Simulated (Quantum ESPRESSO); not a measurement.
# The (100) face of CsCl-type BaZn (slab Ba2Zn3): surface electronic structure, part 7 of 10

How far below the vacuum do the levels of the (100) face of CsCl-type BaZn (slab Ba2Zn3) lie, and where along the normal do they sit? Spin–orbit coupling is left out of the bands unless a step names it.

Quantum ESPRESSO 7.5; DFT, LDA, plane waves, ultrasoft GBRV pseudopotentials, scalar-relativistic.

So far, work function, upper face (eV): step 7 (planar potential and vacuum level) 4.08.

### 9. Bands by layer

The bands are solved at chosen points on the fixed potential, and their plane-wave coefficients give each state's share by layer.

bands.in reads:

```
&control
  calculation = 'bands'
  prefix = 'pes'
  outdir = './tmp'
  pseudo_dir = './pp'
  verbosity = 'high'
/
&system
  ibrav = 0
  nat = 5
  ntyp = 2
  ecutwfc = 40.0
  ecutrho = 200.0
  occupations = 'smearing'
  nbnd = 51
  smearing = 'fd'
  degauss = 0.00367
/
&electrons
  conv_thr = 3e-08
  mixing_beta = 0.3
  electron_maxstep = 120
  mixing_mode = 'local-TF'
  diago_full_acc = .true.
/
ATOMIC_SPECIES
Zn 65.3800 zn_lda_v1.uspp.F.UPF
Ba 137.3270 ba_lda_v1.uspp.F.UPF
CELL_PARAMETERS angstrom
 4.078513210 0.000000000 0.000000000
 0.000000000 4.078513210 0.000000000
 0.000000000 0.000000000 21.157026250
ATOMIC_POSITIONS crystal
Zn 0.500000000 0.500000000 0.666378080
Ba 1.000000000 1.000000000 0.590909530
Zn 0.500000000 0.500000000 0.500000000
Ba 1.000000000 1.000000000 0.409090470
Zn 0.500000000 0.500000000 0.333621920
K_POINTS crystal
48
 0.50000000 0.50000000 0.00000000 1
 0.47500000 0.47500000 0.00000000 1
 0.45000000 0.45000000 0.00000000 1
 0.42500000 0.42500000 0.00000000 1
 0.40000000 0.40000000 0.00000000 1
 0.37500000 0.37500000 0.00000000 1
 ! [... 40 more points ...]
 0.50000000 0.42857143 0.00000000 1
 0.50000000 0.46428571 0.00000000 1
```

On the command line:

```sh
OMP_NUM_THREADS=1 mpirun -n 4 pw.x -nk 4 -in bands.in > bands.out
```

The program printed:

```text
[banner, memory and clock lines left out]
Program PWSCF v.7.5 starts

          URL

     Atomic positions and unit cell read from directory:
     ./tmp/pes.save/

     Message from routine setup:
     using ibrav=0 with symmetry is DISCOURAGED, use correct ibrav instead

     G-vector sticks info

     bravais-lattice index     =            0
     lattice parameter (alat)  =       7.7073  a.u.
     unit-cell volume          =    2374.9527 (a.u.)^3
     number of atoms/cell      =            5
     number of atomic types    =            2
     number of electrons       =        80.00
     number of Kohn-Sham states=           51
     kinetic-energy cutoff     =      40.0000  Ry
     charge density cutoff     =     200.0000  Ry
     Exchange-correlation= SLA  PZ   NOGX NOGC
                           (   1   1   0   0   0   0   0)

     celldm(1)=   7.707273  celldm(2)=   0.000000  celldm(3)=   0.000000
     celldm(4)=   0.000000  celldm(5)=   0.000000  celldm(6)=   0.000000

     crystal axes: (cart. coord. in units of alat)
               a(1) = (   1.000000   0.000000   0.000000 )
               a(2) = (   0.000000   1.000000   0.000000 )
               a(3) = (   0.000000   0.000000   5.187436 )

     reciprocal axes: (cart. coord. in units 2 pi/alat)
               b(1) = (  1.000000  0.000000  0.000000 )
               b(2) = (  0.000000  1.000000  0.000000 )
               b(3) = (  0.000000  0.000000  0.192773 )

     PseudoPot. # 1 for Zn read from file:
     ./pp/zn_lda_v1.uspp.F.UPF
     Pseudo is Ultrasoft, Zval = 20.0
     Generated by new atomic code, or converted to UPF format
     Using radial grid of  943 points,  6 beta functions with:
                l(1) =   0
                l(2) =   0
                l(3) =   1
                l(4) =   1
                l(5) =   2
                l(6) =   2
     Q(r) pseudized with  8 coefficients,  rinner =    1.100   1.100   1.100
                                                       1.100   1.100

     PseudoPot. # 2 for Ba read from file:
     ./pp/ba_lda_v1.uspp.F.UPF
     Pseudo is Ultrasoft + core correction, Zval = 10.0
     Generated by new atomic code, or converted to UPF format
     Using radial grid of  907 points,  7 beta functions with:
                l(1) =   0
                l(2) =   0
                l(3) =   1
                l(4) =   1
                l(5) =   2
                l(6) =   2
                l(7) =   3
     Q(r) pseudized with  6 coefficients,  rinner =    1.700   1.700   1.700
                                                       1.700   1.700   1.700
                                                       1.700

     atomic species   valence    mass     pseudopotential
     Zn               20.00    65.38000     Zn( 1.00)
     Ba               10.00   137.32700     Ba( 1.00)

     16 Sym. Ops., with inversion, found

                                    s                        frac. trans.

      isym =  1     identity

 cryst.   s( 1) = (     1          0          0      )
                  (     0          1          0      )
                  (     0          0          1      )

 cart.    s( 1) = (  1.0000000  0.0000000  0.0000000 )
                  (  0.0000000  1.0000000  0.0000000 )
                  (  0.0000000  0.0000000  1.0000000 )

      isym =  2     180 deg rotation - cart. axis [0,0,1]

 cryst.   s( 2) = (    -1          0          0      )
                  (     0         -1          0      )
                  (     0          0          1      )

 cart.    s( 2) = ( -1.0000000  0.0000000  0.0000000 )
                  (  0.0000000 -1.0000000  0.0000000 )
                  (  0.0000000  0.0000000  1.0000000 )

      isym =  3     180 deg rotation - cart. axis [0,1,0]

 cryst.   s( 3) = (    -1          0          0      )
                  (     0          1          0      )
                  (     0          0         -1      )

 cart.    s( 3) = ( -1.0000000  0.0000000  0.0000000 )
                  (  0.0000000  1.0000000  0.0000000 )
                  (  0.0000000  0.0000000 -1.0000000 )

      isym =  4     180 deg rotation - cart. axis [1,0,0]

 cryst.   s( 4) = (     1          0          0      )
                  (     0         -1          0      )
                  (     0          0         -1      )

 cart.    s( 4) = (  1.0000000  0.0000000  0.0000000 )
                  (  0.0000000 -1.0000000  0.0000000 )
                  (  0.0000000  0.0000000 -1.0000000 )

      isym =  5     180 deg rotation - cart. axis [1,1,0]

 cryst.   s( 5) = (     0          1          0      )
[...]
cart.    s( 5) = (  0.0000000  1.0000000  0.0000000 )
[...]
isym =  6     180 deg rotation - cart. axis [1,-1,0]

 cryst.   s( 6) = (     0         -1          0      )
[...]
cart.    s( 6) = (  0.0000000 -1.0000000  0.0000000 )
[...]
isym =  7      90 deg rotation - cart. axis [0,0,-1]

 cryst.   s( 7) = (     0         -1          0      )
[...]
cart.    s( 7) = (  0.0000000  1.0000000  0.0000000 )
[...]
isym =  8      90 deg rotation - cart. axis [0,0,1]

 cryst.   s( 8) = (     0          1          0      )
[...]
cart.    s( 8) = (  0.0000000 -1.0000000  0.0000000 )
[...]
isym =  9     inversion

 cryst.   s( 9) = (    -1          0          0      )
[...]
cart.    s( 9) = ( -1.0000000  0.0000000  0.0000000 )
[...]
isym = 10     inv. 180 deg rotation - cart. axis [0,0,1]

 cryst.   s(10) = (     1          0          0      )
[...]
cart.    s(10) = (  1.0000000  0.0000000  0.0000000 )
[...]
isym = 11     inv. 180 deg rotation - cart. axis [0,1,0]

 cryst.   s(11) = (     1          0          0      )
[...]
cart.    s(11) = (  1.0000000  0.0000000  0.0000000 )
[...]
isym = 12     inv. 180 deg rotation - cart. axis [1,0,0]

 cryst.   s(12) = (    -1          0          0      )
[...]
cart.    s(12) = ( -1.0000000  0.0000000  0.0000000 )
[...]
isym = 13     inv. 180 deg rotation - cart. axis [1,1,0]

 cryst.   s(13) = (     0         -1          0      )
[...]
cart.    s(13) = (  0.0000000 -1.0000000  0.0000000 )
[...]
isym = 14     inv. 180 deg rotation - cart. axis [1,-1,0]

 cryst.   s(14) = (     0          1          0      )
[...]
cart.    s(14) = (  0.0000000  1.0000000  0.0000000 )
[...]
Dynamical RAM for           str. fact:       3.47 MB

     Dynamical RAM for           local pot:       0.00 MB

     Dynamical RAM for          nlocal pot:      16.10 MB

     Dynamical RAM for                qrad:       4.24 MB

     Dynamical RAM for          rho,v,vnew:      10.54 MB

     Dynamical RAM for           G-vectors:       7.12 MB

     Dynamical RAM for          h,s,v(r/c):       0.48 MB

     Dynamical RAM for          <psi|beta>:       0.08 MB

     Dynamical RAM for                 psi:      15.79 MB

     Dynamical RAM for                hpsi:      15.79 MB

     Dynamical RAM for                spsi:      15.79 MB

     Dynamical RAM for      wfcinit/wfcrot:      15.85 MB

     Dynamical RAM for           addusdens:     155.10 MB

     The potential is recalculated from file :
     ./tmp/pes.save/charge-density

     negative rho (up, down):  1.792E-01 0.000E+00
     Starting wfcs are   65 randomized atomic wfcs

     Band Structure Calculation
     Davidson diagonalization with overlap

     Computing kpt #:     1  of    12 on this pool

     Computing kpt #:     2  of    12 on this pool

     Computing kpt #:     3  of    12 on this pool

     Computing kpt #:     4  of    12 on this pool

     Computing kpt #:     5  of    12 on this pool

     Computing kpt #:     6  of    12 on this pool

     Computing kpt #:     7  of    12 on this pool

     Computing kpt #:     8  of    12 on this pool

     Computing kpt #:     9  of    12 on this pool

     Computing kpt #:    10  of    12 on this pool

     Computing kpt #:    11  of    12 on this pool

     Computing kpt #:    12  of    12 on this pool

     ethr =  3.75E-11,  avg # of iterations = 37.2

     End of band structure calculation

          k = 0.5000 0.5000 0.0000 ( 10140 PWs)   bands (ev):

  -124.0246-124.0246-123.8031 -78.6529 -78.6529 -78.6529 -78.6529 -78.6359
   -78.6359 -78.4263 -78.4263 -78.4041 -26.7409 -26.7005 -12.3144 -12.3144
   -12.2434 -12.2434 -12.1725 -11.7236  -5.8411  -5.8318  -5.8005  -5.7940
    -5.7940  -5.7929  -5.7929  -5.7767  -5.7682  -5.7682  -5.5976  -5.5696
    -5.5696  -5.5307  -5.5207  -2.7170  -2.0345  -0.3507   0.4438   0.4438
     1.6430   1.6430   2.0779   2.4814   2.4814   3.1312   4.1913   5.2062
     6.1809   6.1809   6.4395

          k = 0.4750 0.4750 0.0000 ( 10145 PWs)   bands (ev):

  -124.0246-124.0246-123.8031 -78.6529 -78.6529 -78.6529 -78.6529 -78.6359
   -78.6359 -78.4263 -78.4262 -78.4041 -26.7415 -26.7010 -12.3125 -12.3113
   -12.2411 -12.2404 -12.1735 -11.7245  -5.8409  -5.8319  -5.8013  -5.7940
    -5.7940  -5.7935  -5.7929  -5.7768  -5.7689  -5.7688  -5.5978  -5.5698
    -5.5695  -5.5309  -5.5214  -2.7077  -2.0289  -0.4399   0.4546   0.5562
     1.5605   1.6513   2.1779   2.3862   2.4816   3.1984   4.2113   5.1931
     6.0588   6.1440   6.4952

          k = 0.4500 0.4500 0.0000 ( 10139 PWs)   bands (ev):

  -124.0246-124.0246-123.8031 -78.6529 -78.6529 -78.6529 -78.6529 -78.6359
   -78.6359 -78.4262 -78.4262 -78.4041 -26.7431 -26.7026 -12.3067 -12.3022
   -12.2345 -12.2316 -12.1766 -11.7270  -5.8403  -5.8321  -5.8033  -5.7953
    -5.7943  -5.7939  -5.7928  -5.7773  -5.7708  -5.7708  -5.5981  -5.5706
    -5.5693  -5.5315  -5.5235  -2.6809  -2.0134  -0.6254   0.4866   0.8083
     1.4140   1.6761   2.1839   2.3762   2.4821   3.3245   4.2603   5.1455
     5.8529   6.0349   6.5041

          k = 0.4250 0.4250 0.0000 ( 10121 PWs)   bands (ev):

  -124.0246-124.0246-123.8031 -78.6529 -78.6529 -78.6529 -78.6529 -78.6359
   -78.6359 -78.4262 -78.4262 -78.4041 -26.7458 -26.7052 -12.2968 -12.2872
[...]
5.6468   5.8623   6.4391

          k = 0.4000 0.4000 0.0000 ( 10107 PWs)   bands (ev):

  -124.0246-124.0246-123.8031 -78.6529 -78.6529 -78.6529 -78.6529 -78.6359
[...]
5.4413   5.6442   6.3504

          k = 0.3750 0.3750 0.0000 ( 10143 PWs)   bands (ev):

  -124.0246-124.0246-123.8031 -78.6529 -78.6529 -78.6528 -78.6528 -78.6359
[...]
5.2342   5.4006   6.2305

          k = 0.3500 0.3500 0.0000 ( 10151 PWs)   bands (ev):

  -124.0246-124.0246-123.8031 -78.6529 -78.6529 -78.6528 -78.6528 -78.6359
[...]
5.0588   5.1479   6.1514

          k = 0.3250 0.3250 0.0000 ( 10145 PWs)   bands (ev):

  -124.0246-124.0246-123.8031 -78.6529 -78.6529 -78.6528 -78.6528 -78.6359
[...]
4.8984   4.9691   6.0421

          k = 0.3000 0.3000 0.0000 ( 10141 PWs)   bands (ev):

  -124.0246-124.0246-123.8031 -78.6528 -78.6528 -78.6528 -78.6528 -78.6359
[...]
4.6613   4.9942   5.8821

          k = 0.2750 0.2750 0.0000 ( 10125 PWs)   bands (ev):

  -124.0246-124.0246-123.8031 -78.6528 -78.6528 -78.6528 -78.6528 -78.6359
[...]
4.4451   5.1039   5.7418

          k = 0.2500 0.2500 0.0000 ( 10123 PWs)   bands (ev):

  -124.0246-124.0246-123.8031 -78.6528 -78.6528 -78.6528 -78.6528 -78.6359
[...]
4.2586   5.2502   5.6200

          k = 0.2250 0.2250 0.0000 ( 10129 PWs)   bands (ev):

  -124.0246-124.0246-123.8031 -78.6528 -78.6528 -78.6528 -78.6528 -78.6359
[...]
4.5680   5.3942   5.5147

          k = 0.2000 0.2000 0.0000 ( 10107 PWs)   bands (ev):

  -124.0246-124.0246-123.8031 -78.6528 -78.6528 -78.6528 -78.6528 -78.6359
[...]
4.8294   5.4236   5.5018

          k = 0.1750 0.1750 0.0000 ( 10115 PWs)   bands (ev):

  -124.0246-124.0246-123.8031 -78.6528 -78.6528 -78.6528 -78.6528 -78.6359
[...]
4.9023   5.3447   5.5504

          k = 0.1500 0.1500 0.0000 ( 10111 PWs)   bands (ev):

  -124.0246-124.0246-123.8031 -78.6528 -78.6528 -78.6528 -78.6528 -78.6359
[...]
4.8207   5.2766   5.5527

          k = 0.1250 0.1250 0.0000 ( 10123 PWs)   bands (ev):

  -124.0246-124.0246-123.8031 -78.6528 -78.6528 -78.6528 -78.6528 -78.6359
[...]
k = 0.5000 0.2143 0.0000 ( 10148 PWs)   bands (ev):

  -124.0246-124.0246-123.8031 -78.6529 -78.6529 -78.6528 -78.6528 -78.6359
[...]
4.7527   5.2363   5.4618

          k = 0.5000 0.2500 0.0000 ( 10146 PWs)   bands (ev):

  -124.0246-124.0246-123.8031 -78.6529 -78.6529 -78.6528 -78.6528 -78.6359
[...]
4.9336   5.1479   5.6010

          k = 0.5000 0.2857 0.0000 ( 10152 PWs)   bands (ev):

  -124.0246-124.0246-123.8031 -78.6529 -78.6529 -78.6528 -78.6528 -78.6359
[...]
5.0967   5.1155   5.7541

          k = 0.5000 0.3214 0.0000 ( 10138 PWs)   bands (ev):

  -124.0246-124.0246-123.8031 -78.6529 -78.6529 -78.6528 -78.6528 -78.6359
[...]
5.0803   5.3020   5.9341

          k = 0.5000 0.3571 0.0000 ( 10144 PWs)   bands (ev):

  -124.0246-124.0246-123.8031 -78.6529 -78.6529 -78.6529 -78.6529 -78.6359
[...]
5.2098   5.4951   6.1526

          k = 0.5000 0.3929 0.0000 ( 10130 PWs)   bands (ev):

  -124.0246-124.0246-123.8031 -78.6529 -78.6529 -78.6529 -78.6529 -78.6359
[...]
5.5746   5.6939   6.4062

          k = 0.5000 0.4286 0.0000 ( 10138 PWs)   bands (ev):

  -124.0246-124.0246-123.8031 -78.6529 -78.6529 -78.6529 -78.6529 -78.6359
[...]
-5.7942  -5.7940  -5.7933  -5.7777  -5.7707  -5.7704  -5.5981  -5.5703
    -5.5696  -5.5319  -5.5232  -2.6791  -2.0120  -0.6343   0.5043   0.8040
     1.4346   1.6360   2.1891   2.3978   2.4540   3.3378   4.2699   5.1626
     5.8933   5.8938   6.5954

          k = 0.5000 0.4643 0.0000 ( 10138 PWs)   bands (ev):

  -124.0246-124.0246-123.8031 -78.6529 -78.6529 -78.6529 -78.6529 -78.6359
   -78.6359 -78.4262 -78.4262 -78.4041 -26.7415 -26.7010 -12.3163 -12.3074
   -12.2449 -12.2366 -12.1735 -11.7245  -5.8409  -5.8319  -5.8013  -5.7943
    -5.7937  -5.7932  -5.7931  -5.7768  -5.7689  -5.7688  -5.5978  -5.5698
    -5.5696  -5.5309  -5.5214  -2.7074  -2.0287  -0.4420   0.4591   0.5546
     1.5671   1.6415   2.1817   2.3908   2.4734   3.2011   4.2122   5.1941
     6.0782   6.1081   6.5099

     XML data file, pseudopotentials, collected wavefunctions

                                        0.00s GPU  (     531 calls)
```

It took 51 s on 4 MPI ranks of Intel Xeon 6975P-C (Granite Rapids), shared host.

A(k,E), total over k along the path and E. Zero: Fermi level.

Ten even steps from '0' (0.1 eV⁻¹) to '9' (15.4 eV⁻¹), each cell a mean:
```
000111111122322211111111111000
000011221221011222211112210000
000011001111111111112211111000
000111111111011100112211000000
221111222111111111122211000122
111110011111111111100011111111
111111210000100011000001222211
011111000000000001100000011110
110000000000000000000000000011
000000000000000000000000000000
000000000000000000000000000000
000000000000000000000000000000
000000000000000000000001110000
000011100000000001122121110000
000001000000000000100000000000
000000000000000000000000000000
000000000000000000000000000000
000000000000000000000000000000
000000000000000000000000000000
111111111111111111111111111111
999999999999999999999999999999
555555556666666666666655555555
```
Columns: k along the path (Å⁻¹) from 0 to 2.63; rows upwards: E (eV) from -7.7 to 3.18.

A(k,E), top over k along the path and E. Zero: Fermi level.

Ten even steps from '0' (0.05 eV⁻¹) to '9' (4.53 eV⁻¹), each cell a mean:
```
011112211223433211121112221110
000111222221112233221123310000
000112001111111122223321221100
101122222110001100112211011101
222222333211111111122211001122
222211112211111222110011111112
222111210011111111000001233222
001111000100000111111111111100
100000000000100000000000000001
000000000000000000000000000000
000000000000000000000000000000
000000000000000000000000000000
000011000000000000001111110000
111111100000000001222222111111
000000111000000011100000000000
000000000011111100000000000000
000000000000000000000000000000
000000000000000000000000000000
000000000000000000000000000000
111111000001110000000000011111
999999999999999999999999999999
888888888898889988888888888888
```
Columns: k along the path (Å⁻¹) from 0 to 2.63; rows upwards: E (eV) from -7.7 to 3.18.

A(k,E), middle over k along the path and E. Zero: Fermi level.

Values in eV⁻¹, 12 rows by 16 columns, each cell a mean:
```
0.18 0.29 0.60 0.97 0.68 0.64 0.68 0.68 0.62 0.69 0.59 0.38 0.67 0.53 0.27 0.18
0.49 0.47 0.65 0.42 0.50 0.96 1.07 1.06 0.96 0.76 0.67 0.63 0.53 0.57 0.48 0.49
0.72 0.52 0.48 0.46 0.84 0.63 0.41 0.45 0.54 0.64 0.92 1.03 0.67 0.50 0.38 0.71
0.36 0.86 0.83 1.14 0.71 0.38 0.37 0.38 0.57 0.49 0.17 0.14 0.48 0.67 0.95 0.36
1.08 0.70 0.50 0.15 0.14 0.24 0.24 0.24 0.21 0.32 0.31 0.14 0.32 0.62 0.71 1.08
0.48 0.18 0.07 0.05 0.04 0.05 0.05 0.05 0.04 0.05 0.23 0.40 0.25 0.08 0.17 0.47
0.11 0.36 0.36 0.24 0.19 0.21 0.23 0.21 0.16 0.11 0.10 0.13 0.14 0.32 0.37 0.11
0.26 0.37 0.45 0.35 0.30 0.25 0.22 0.24 0.32 0.47 0.77 0.80 0.77 0.58 0.39 0.26
0.29 0.20 0.18 0.38 0.43 0.20 0.14 0.16 0.36 0.41 0.14 0.10 0.10 0.11 0.19 0.29
0.13 0.13 0.13 0.13 0.19 0.43 0.49 0.47 0.27 0.14 0.13 0.12 0.12 0.12 0.13 0.13
1.11 1.09 1.06 1.03 1.02 1.02 1.03 1.03 1.01 1.01 1.02 1.03 1.04 1.06 1.09 1.11
3.73 3.75 3.78 3.82 3.83 3.84 3.84 3.84 3.84 3.84 3.83 3.83 3.81 3.78 3.75 3.73
```
Columns: k along the path (Å⁻¹) from 0 to 2.63; rows upwards: E (eV) from -7.7 to 3.18.

Peaks of A(k,E) at the labelled points: for each region the eleven nearest the zero at most, each over 6 % of that point's highest, and the highest may be left out; weight and spread sum the levels within three half widths or 0.3 eV, so near peaks share levels. Peaks of the spectral function, the first 40 of 76 rows:

```tsv
point	weight on	E (eV)	A (1/eV)	weight near the peak	rms spread of levels (eV)
M	total	-7.22	23.96	15	0.115
M	total	-4.14	2.323	1	0
M	total	-3.46	2.315	1	0
M	total	-1.78	2.37	1	0
M	total	-1	4.448	2	0
M	total	0.22	4.721	3	0.205
M	total	0.64	3.203	5	0.375
M	total	1.04	4.805	3	0.19
M	total	1.7	2.501	1	0
M	total	2.76	2.285	1	0
M	top	-7.22	10.27	5.029	0.04
M	top	-4.14	0.708	0.297	0
M	top	-3.46	1.044	0.465	0
M	top	-1.78	0.688	0.292	0
M	top	-0.98	0.929	0.401	0
M	top	0.22	2.111	1.298	0.198
M	top	0.64	1.235	2.033	0.377
M	top	1.04	1.768	1.115	0.191
M	top	1.7	0.687	0.256	0
M	top	2.76	0.977	0.433	0
M	middle	-7	9.925	4.943	0.049
M	middle	-4.16	0.907	0.406	0
M	middle	-1.78	0.993	0.416	0
M	middle	-1	2.59	1.198	0
M	middle	0.66	0.738	0.769	0.187
M	middle	1.04	1.268	0.769	0.187
M	middle	1.7	1.126	0.489	0
Γ	total	-7.24	23.42	15	0.118
Γ	total	-5.42	2.44	1	0
Γ	total	-4.56	2.331	1	0
Γ	total	-3.16	2.232	1	0
Γ	total	-0.9	2.273	1	0
Γ	total	0.08	2.581	2	0.209
Γ	total	0.48	2.823	3	0.316
Γ	total	0.84	2.717	2	0.178
Γ	total	1.8	4.536	2	0
Γ	total	2.92	7.115	4	0.09
Γ	top	-7.26	9.979	5.023	0.048
Γ	top	-5.42	0.715	0.286	0
Γ	top	-4.56	1.068	0.473	0
```

States with weight above 0.08 nearest the zero at M of the zone, within the window kept, -7.3 to 3.3 eV (levels that the program groups as degenerate share a row):

```tsv
E (eV)	weight, total	weight, top	weight, middle
-6.95	1.00	0.00	1.00
-4.15	1.00	0.30	0.41
-3.47	1.00	0.47	0.07
-1.78	1.00	0.29	0.42
-0.99	2.00	0.40	1.20
0.21	2.00	0.92	0.16
0.64	1.00	0.38	0.24
1.05	2.00	0.74	0.53
1.70	1.00	0.26	0.49
2.76	1.00	0.43	0.13
```

States with weight above 0.08 nearest the zero at Γ of the zone, within the window kept, -7.3 to 3.3 eV (levels that the program groups as degenerate share a row):

```tsv
E (eV)	weight, total	weight, top	weight, middle
-4.56	1.00	0.47	0.05
-3.16	1.00	0.30	0.39
-0.89	1.00	0.39	0.22
0.07	1.00	0.39	0.21
0.49	1.00	0.38	0.25
0.84	1.00	0.42	0.15
1.79	2.00	0.42	1.16
2.83	1.00	0.34	0.23
2.92	2.00	0.88	0.23
3.08	1.00	0.36	0.21
```

States with weight above 0.08 nearest the zero at X of the zone, within the window kept, -7.3 to 3.3 eV (levels that the program groups as degenerate share a row):

```tsv
E (eV)	weight, total	weight, top	weight, middle
-1.66	1.00	0.29	0.43
-0.64	1.00	0.47	0.06
0.83	1.00	0.31	0.39
0.96	1.00	0.31	0.37
1.36	1.00	0.34	0.32
1.39	1.00	0.34	0.32
1.94	1.00	0.42	0.16
2.08	1.00	0.46	0.09
2.16	1.00	0.44	0.12
2.85	1.00	0.40	0.20
```

[end of part 7 of 10]

[Logs are printed without paths, hosts, clocks, repeated set-up lines and the standing remarks that a program may print on its own settings, such as how far it seeks lower states.]

[Hosts, paths, dates, database ids (printed as entryN), source tags and the programs' standing remarks are cut or masked in the printed files.]

[Maps of the electrostatic potential energy from the unnamed code leave out the sawtooth potential of an applied field or a dipole correction, so their vacuum need not be flat; work functions include it.]
